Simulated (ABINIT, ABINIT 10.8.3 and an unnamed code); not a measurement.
## Do two plane-wave codes agree on NaHO (P2_1/m)?

Aim: repeat a many-body step on NaHO (P2_1/m) in a second program.

Main program and level: ABINIT 10.8.3 and the unnamed code; LDA and many-body steps on it, plane waves.

### 1. The structure

Symmetry: P2_1/m, No. 11, monoclinic system. Conventional cell: a = 3.378 Å, b = 3.372 Å, c = 5.607 Å, α = 90.00°, β = 106.10°, γ = 90.00°. Nearest to Na lie 5 O at 2.27 to 2.42 Å. Nearest to H lie 1 O at 0.97 Å. Nearest to O lie 1 H at 0.97 Å and 5 Na at 2.27 to 2.42 Å. Farther neighbours and most contacts between anions are not listed.

The cell and positions are those that the Materials Project relaxed with its own functionals (PBE, PBE+U or r2SCAN), kept fixed.

### 2. Empty states on the mesh, 4×4×2 mesh, 207 bands

This step: ABINIT 10.8.3; DFT, LDA, plane waves, norm-conserving pseudopotentials.

The sums over transitions need many empty states on a uniform mesh; this step solves for them.

File run.abi:

```
acell 3*1.0 Angstrom
rprim 
  3.377892849400 0.000000000000 0.000000000000
  0.000000000000 3.372063600000 0.000000000000
  -1.555168605400 0.000000000000 5.386956247000
ntypat 3
znucl 11 1 8
natom 6
typat 1 1 2 2 3 3
xred 
  0.667027160000 0.250000000000 0.818371550000
  0.332972840000 0.750000000000 0.181628450000
  0.959471820000 0.250000000000 0.419055050000
  0.040528180000 0.750000000000 0.580944950000
  0.146226840000 0.750000000000 0.759474810000
  0.853773160000 0.250000000000 0.240525190000
pp_dirpath "pseudos"
pseudos "Na.upf, H.upf, O.upf"
ecut 38
ngkpt 4 4 2
nshiftk 1
shiftk 0 0 0
kptopt 1
chksymbreak 0
irdden 1
istwfk *1
nband 207
prtvol 0
optdriver 6
gwr_task "HDIAGO"
paral_kgb 0
occopt 1
indata_prefix "in"
outdata_prefix "out"
tmpdata_prefix "tmp"
```

Started as:

```
$ OMP_NUM_THREADS=1 mpirun -n 4 abinit run.abi > log
```

What it wrote:

```text
.Version 10.8.3 of ABINIT. v10.8.2 released Aug 2026.

 Symmetries : space group P2_1/m (# 11); Bravais mP (primitive monocl.)
[... echo of the input left out ...]
== DATASET  1 ==================================================================
-   mpi_nproc: 4, omp_nthreads: 1 (-1 if OMP is not activated)

--- !DatasetInfo
iteration_state: {dtset: 1, }
dimensions: {natom: 6, nkpt: 18, mband: 207, nsppol: 1, nspinor: 1, nspden: 1, mpw: 4656, }
cutoff_energies: {ecut:  38.0, pawecutdg:  -1.0, }
[...]
Direct band gap semiconductor
 Fundamental gap:     2.933 (eV)
   VBM:    -0.356 (eV) at k: [ 0.0000E+00,  0.0000E+00,  0.0000E+00]
   CBM:     2.577 (eV) at k: [ 0.0000E+00,  0.0000E+00,  0.0000E+00]
 Direct gap:         2.933 (eV) at k: [ 0.0000E+00,  0.0000E+00,  0.0000E+00]

== END DATASET(S) ==============================================================
================================================================================

 -outvars: echo values of variables after computation  --------
           etotal      0.0000000000E+00
            nband         207
             nkpt          18
          spgroup          11
 [... the other variables as echoed above ...]

 Calculation completed.
```

Run time: 5.6 min. Hardware: 4 MPI ranks of Arm Neoverse V1, shared host; peak memory 4.8 GiB.

This step gave:

```
gap                                                           : 2.933 eV
k of the valence top                                          : 0, 0, 0
k of the conduction bottom                                    : 0, 0, 0
least direct gap                                              : 2.933 eV
k points computed                                             : 18
lowest point of the top converged band, above the valence top : 113.3583 eV
```

On this mesh the gap is 2.933 eV.

The density comes from a self-consistent run that is not shown.

### 3. Screening, 4×4×2 mesh, 90 bands, screening to 141.5 eV

The RPA dielectric matrix is built and inverted for each q.

This step: RPA screening on LDA, plane waves, norm-conserving pseudopotentials.

run.abi, as its differences from that of step 2:

```diff
@@ -24,10 +24,11 @@
 chksymbreak 0
-irdden 1
 istwfk *1
-nband 207
-prtvol 0
-optdriver 6
-gwr_task "HDIAGO"
-paral_kgb 0
 occopt 1
+irdwfk 1
+optdriver 3
+nband 90
+ecuteps 5.2
+inclvkb 2
+awtr 1
+symchi 1
 indata_prefix "in"
```

What it wrote:

```text
.Version 10.8.3 of ABINIT. v10.8.2 released Aug 2026.

 Symmetries : space group P2_1/m (# 11); Bravais mP (primitive monocl.)
[... echo of the input left out ...]
== DATASET  1 ==================================================================
-   mpi_nproc: 4, omp_nthreads: 1 (-1 if OMP is not activated)

--- !DatasetInfo
iteration_state: {dtset: 1, }
dimensions: {natom: 6, nkpt: 18, mband: 90, nsppol: 1, nspinor: 1, nspden: 1, mpw: 4656, }
cutoff_energies: {ecut:  38.0, pawecutdg:  -1.0, }
electrons: {nelect:   3.20000000E+01, charge:   0.00000000E+00, occopt:   1.00000000E+00, tsmear:   1.00000000E-02, }

 SCREENING: Calculation of the susceptibility and dielectric matrices

 Based on a program developped by R.W. Godby, V. Olevano, G. Onida, and L. Reining.
 Incorporated in ABINIT by V. Olevano, G.-M. Rignanese, and M. Torrent.
.Using double precision arithmetic ; gwpc =  8

[... cell and pseudopotentials left out ...]
--------------------------------------------------------------------------------

 ==== K-mesh for the wavefunctions ====
 Number of points in the irreducible wedge :    18
[... list of points left out ...]
 Together with  4 symmetry operations and time-reversal symmetry
 yields    32 points in the full Brillouin Zone.

 ==== Q-mesh for the screening function ====
 Number of points in the irreducible wedge :    18
[... list of points left out ...]
 Together with  4 symmetry operations and time-reversal symmetry
 yields    32 points in the full Brillouin Zone.

 setmesh: FFT mesh size selected  =    27x   30x   45
          total number of points  =        36450

 vcoul_init : cutoff-mode = AUXILIARY_FUNCTION
 q-points for optical limit:   1
     1)      0.000010    0.000020    0.000030

- screening: taking advantage of time-reversal symmetry
- Maximum band index for partially occupied states nbvw = 16
- Remaining bands to be divided among processors   nbcw = 74
- Number of bands treated by each node ~18

 Number of electrons calculated from density =   32.0000; Expected =   32.0000
 average of density, n =  0.077280
 r_s =    1.4564
 omega_plasma =   26.8157 [eV]

 calculating chi0 at frequencies [eV] :
  1    0.000000E+00    0.000000E+00
  2    0.000000E+00    2.681574E+01

--------------------------------------------------------------------------------
  q-point number  1        q = ( 0.000000, 0.000000, 0.000000) [r.l.u.]
--------------------------------------------------------------------------------
[... chi0 elements left out ...]
 For q-point:  0.000010 0.000020 0.000030
  dielectric constant =   2.3920
  dielectric constant without local fields =   2.6353

  Average fulfillment of the sum rule on Im[epsilon] for q-point    1 :     47.26  [%]
[... wings left out ...]
  q-point number  2        q = ( 0.250000, 0.000000, 0.000000) [r.l.u.]
--------------------------------------------------------------------------------
[... chi0 elements left out ...]
  Average fulfillment of the sum rule on Im[epsilon] for q-point    2 :     55.56  [%]

 [... 16 further q-points ...]
```

The job ended after 1.8 min (4 MPI ranks; peak memory 1.9 GiB).

This step gave:

- ε∞ with local fields, on this mesh, along the program's q direction: 2.392
- the same without local fields: 2.635
- plasma frequency: 26.82 eV
- plane waves in the screening matrix: 239

Local fields lower ε∞ by 9 %. On a Γ-centred mesh this coarse the value itself is usually too large, while a short band sum pulls it down.

### 4. ABINIT, norm-conserving, Godby-Needs plasmon pole

The self-energy is evaluated for the states that the input lists, and the levels follow from it, in one-shot runs by the linearised quasiparticle equation.

This step: G0W0 on LDA, plane waves, norm-conserving pseudopotentials.

run.abi, as its differences from that of step 3:

```diff
@@ -27,8 +27,15 @@
 irdwfk 1
-optdriver 3
+optdriver 4
 nband 90
+gwcalctyp 0
+ecutsigx 38
+symsigma 1
+nkptgw 1
+kptgw 
+  0.0000000000 0.0000000000 0.0000000000
+bdgw 
+  15 18
 ecuteps 5.2
-inclvkb 2
-awtr 1
-symchi 1
+irdscr 1
+ppmodel 1
 indata_prefix "in"
```

What it wrote:

```text
.Version 10.8.3 of ABINIT. v10.8.2 released Aug 2026.

 Symmetries : space group P2_1/m (# 11); Bravais mP (primitive monocl.)
[... echo of the input left out ...]
== DATASET  1 ==================================================================
-   mpi_nproc: 4, omp_nthreads: 1 (-1 if OMP is not activated)

--- !DatasetInfo
iteration_state: {dtset: 1, }
dimensions: {natom: 6, nkpt: 18, mband: 90, nsppol: 1, nspinor: 1, nspden: 1, mpw: 4656, }
cutoff_energies: {ecut:  38.0, pawecutdg:  -1.0, }
electrons: {nelect:   3.20000000E+01, charge:   0.00000000E+00, occopt:   1.00000000E+00, tsmear:   1.00000000E-02, }

 SIGMA: Calculation of the GW corrections

 Based on a program developped by R.W. Godby, V. Olevano, G. Onida, and L. Reining.
 Incorporated in ABINIT by V. Olevano, G.-M. Rignanese, and M. Torrent.
.Using double precision arithmetic ; gwpc =  8

[... cell and pseudopotentials left out ...]
--------------------------------------------------------------------------------

 ==== K-mesh for the wavefunctions ====
 Number of points in the irreducible wedge :    18
[... list of points left out ...]
 Together with  4 symmetry operations and time-reversal symmetry
 yields    32 points in the full Brillouin Zone.

 ==== Q-mesh for screening function ====
 Number of points in the irreducible wedge :    18
[... list of points left out ...]
 Together with  4 symmetry operations and time-reversal symmetry
 yields    32 points in the full Brillouin Zone.

 vcoul_init : cutoff-mode = AUXILIARY_FUNCTION
 q-points for optical limit:   1
     1)      0.000010    0.000020    0.000030
 setmesh: FFT mesh size selected  =    36x   36x   60
          total number of points  =        77760

 Number of electrons calculated from density =   32.0000; Expected =   32.0000
 average of density, n =  0.077280
 r_s =    1.4564
 omega_plasma =   26.8157 [eV]

 === KS Band Gaps ===
  >>>> For spin  1
   Minimum direct gap =   2.9329 [eV], located at k-point      :   0.0000  0.0000  0.0000
   Fundamental gap    =   2.9329 [eV], Top of valence bands at :   0.0000  0.0000  0.0000
                                       Bottom of conduction at :   0.0000  0.0000  0.0000
 SIGMA fundamental parameters:
 PLASMON POLE MODEL  1
 number of plane-waves for SigmaX                 4635
 number of plane-waves for SigmaC and W            239
 number of plane-waves for wavefunctions          4635
 number of bands                                    90
 number of independent spin polarizations            1
 number of spinorial components                      1
 number of k-points in IBZ                          18
 number of q-points in IBZ                          18
 number of symmetry operations                       4
 number of k-points in BZ                           32
 number of q-points in BZ                           32
 number of frequencies for dSigma/dE                 9
 frequency step for dSigma/dE [eV]                0.25
 number of omega for Sigma on real axis              0
 max omega for Sigma on real axis  [eV]           0.00
 zcut for avoiding poles [eV]                     0.10

 EPSILON^-1 parameters (SCR file):
 dimension of the eps^-1 matrix on file            239
 dimension of the eps^-1 matrix used               239
 number of plane-waves for wavefunctions          4635
 number of bands                                    90
 number of q-points in IBZ                          18
 number of frequencies                               2
 number of real frequencies                          1
 number of imag frequencies                          1

 matrix elements of self-energy operator (all in [eV])

 Perturbative Calculation

--- !SelfEnergy_ee
iteration_state: {dtset: 1, }
kpoint     : [   0.000,    0.000,    0.000, ]
spin       : 1
KS_gap     :    2.933
QP_gap     :    5.826
Delta_QP_KS:    2.893
data: !SigmaeeData |
     Band     E0 <VxcDFT>   SigX SigC(E0)      Z dSigC/dE  Sig(E)    E-E0       E
       15  -0.566 -18.933 -24.972   4.254   0.792  -0.263 -20.346  -1.413  -1.980
       16  -0.356 -19.230 -25.098   4.199   0.791  -0.264 -20.550  -1.320  -1.676
       17   2.577 -10.275  -5.723  -2.738   0.867  -0.153  -8.702   1.573   4.150
       18   8.167  -9.751  -4.415  -3.137   0.865  -0.156  -7.849   1.902  10.069

== END DATASET(S) ==============================================================
================================================================================

 -outvars: echo values of variables after computation  --------
           etotal      0.0000000000E+00
            nband          90
             nkpt          18
          spgroup          11
 [... the other variables as echoed above ...]

 Calculation completed.
```

It took 8.2 s on 4 MPI ranks; peak memory 1.2 GiB; 33 s of CPU time.

This step gave:

```yaml
g0w0_gap_on_the_points_computed: 5.826 eV
starting_gap_on_the_mesh: 2.933 eV
k_of_the_valence_top: 0, 0, 0
k_of_the_conduction_bottom: 0, 0, 0
z_at_the_valence_top: 0.791
z_at_the_conduction_bottom: 0.867
least_direct_g0w0_gap_on_the_computed_points: 5.826 eV
```

The gap on the mesh goes from 2.93 eV to 5.83 eV, a correction of +2.89 eV.

### 5. Screening, 4×4×2 mesh, 90 bands, screening to 141.5 eV

This step: RPA screening on LDA, plane waves, norm-conserving pseudopotentials.

run.abi, as its differences from that of step 4:

```diff
@@ -27,15 +27,14 @@
 irdwfk 1
-optdriver 4
+optdriver 3
 nband 90
-gwcalctyp 0
-ecutsigx 38
-symsigma 1
-nkptgw 1
-kptgw 
-  0.0000000000 0.0000000000 0.0000000000
-bdgw 
-  15 18
 ecuteps 5.2
-irdscr 1
-ppmodel 1
+inclvkb 2
+awtr 1
+symchi 1
+gwcalctyp 2
+nfreqre 16
+freqremax 40 eV
+nfreqim 8
+spmeth 1
+nomegasf 120
 indata_prefix "in"
```

What it wrote:

```text
.Version 10.8.3 of ABINIT. v10.8.2 released Aug 2026.

 Symmetries : space group P2_1/m (# 11); Bravais mP (primitive monocl.)
[... echo of the input left out ...]
== DATASET  1 ==================================================================
-   mpi_nproc: 4, omp_nthreads: 1 (-1 if OMP is not activated)

--- !DatasetInfo
iteration_state: {dtset: 1, }
dimensions: {natom: 6, nkpt: 18, mband: 90, nsppol: 1, nspinor: 1, nspden: 1, mpw: 4656, }
cutoff_energies: {ecut:  38.0, pawecutdg:  -1.0, }
electrons: {nelect:   3.20000000E+01, charge:   0.00000000E+00, occopt:   1.00000000E+00, tsmear:   1.00000000E-02, }

 SCREENING: Calculation of the susceptibility and dielectric matrices

 Based on a program developped by R.W. Godby, V. Olevano, G. Onida, and L. Reining.
 Incorporated in ABINIT by V. Olevano, G.-M. Rignanese, and M. Torrent.
.Using double precision arithmetic ; gwpc =  8

[... cell and pseudopotentials left out ...]
--------------------------------------------------------------------------------

 ==== K-mesh for the wavefunctions ====
 Number of points in the irreducible wedge :    18
[... list of points left out ...]
 Together with  4 symmetry operations and time-reversal symmetry
 yields    32 points in the full Brillouin Zone.

 ==== Q-mesh for the screening function ====
 Number of points in the irreducible wedge :    18
[... list of points left out ...]
 Together with  4 symmetry operations and time-reversal symmetry
 yields    32 points in the full Brillouin Zone.

 setmesh: FFT mesh size selected  =    27x   30x   45
          total number of points  =        36450

 vcoul_init : cutoff-mode = AUXILIARY_FUNCTION
 q-points for optical limit:   1
     1)      0.000010    0.000020    0.000030

- screening: taking advantage of time-reversal symmetry
- Maximum band index for partially occupied states nbvw = 16
- Remaining bands to be divided among processors   nbcw = 74
- Number of bands treated by each node ~18

 Number of electrons calculated from density =   32.0000; Expected =   32.0000
 average of density, n =  0.077280
 r_s =    1.4564
 omega_plasma =   26.8157 [eV]

 calculating chi0 at frequencies [eV] :
  1    0.000000E+00    0.000000E+00
  2    2.666667E+00    0.000000E+00
  3    5.333333E+00    0.000000E+00
[...]
23    0.000000E+00    6.829502E+01
 24    0.000000E+00    9.616013E+01

--------------------------------------------------------------------------------
  q-point number  1        q = ( 0.000000, 0.000000, 0.000000) [r.l.u.]
--------------------------------------------------------------------------------
[... chi0 elements left out ...]
  [... further frequencies ...]

 No. of calculated frequencies >  15, stop printing
 For q-point:  0.000010 0.000020 0.000030
  dielectric constant =   2.4026
  dielectric constant without local fields =   2.6474

  Average fulfillment of the sum rule on Im[epsilon] for q-point    1 :     47.26  [%]
[... wings left out ...]
  q-point number  2        q = ( 0.250000, 0.000000, 0.000000) [r.l.u.]
--------------------------------------------------------------------------------
[... chi0 elements left out ...]
  [... further frequencies ...]

 No. of calculated frequencies >  15, stop printing
  Average fulfillment of the sum rule on Im[epsilon] for q-point    2 :     55.57  [%]

 [... 16 further q-points ...]
```

Run time: 2.3 min. Hardware: 4 MPI ranks; peak memory 2.3 GiB.

Numbers from this step:

| Quantity | Value |
| --- | --- |
| ε∞ with local fields, on this mesh, along the program's q direction | 2.403 |
| the same without local fields | 2.647 |
| plasma frequency | 26.82 eV |
| plane waves in the screening matrix | 239 |

(Part 1 of 2 ends here.)

[Paths, hosts, dates, memory and timing lines, banners, echoed tables and standing remarks are left out of the program output.]

[Logs are printed without paths, hosts, clocks, repeated set-up lines and the standing remarks that a program may print on its own settings, such as how far it seeks lower states.]

[Runs of the session that timed out or met a known fault of the program may be left out.]

[Hosts, paths, dates, database ids (printed as entryN), source tags and the programs' standing remarks are cut or masked in the printed files.]

[G0W0 gaps are taken among the corrected bands and points alone; a level outside them can change the order at an edge.]

[Where the unnamed code stands beside ABINIT at settings called matched, ABINIT's density can come from a denser mesh and the files from another edition; pairs whose starting gaps differed by over 0.03 eV were left out, so agreement reads better than it is.]
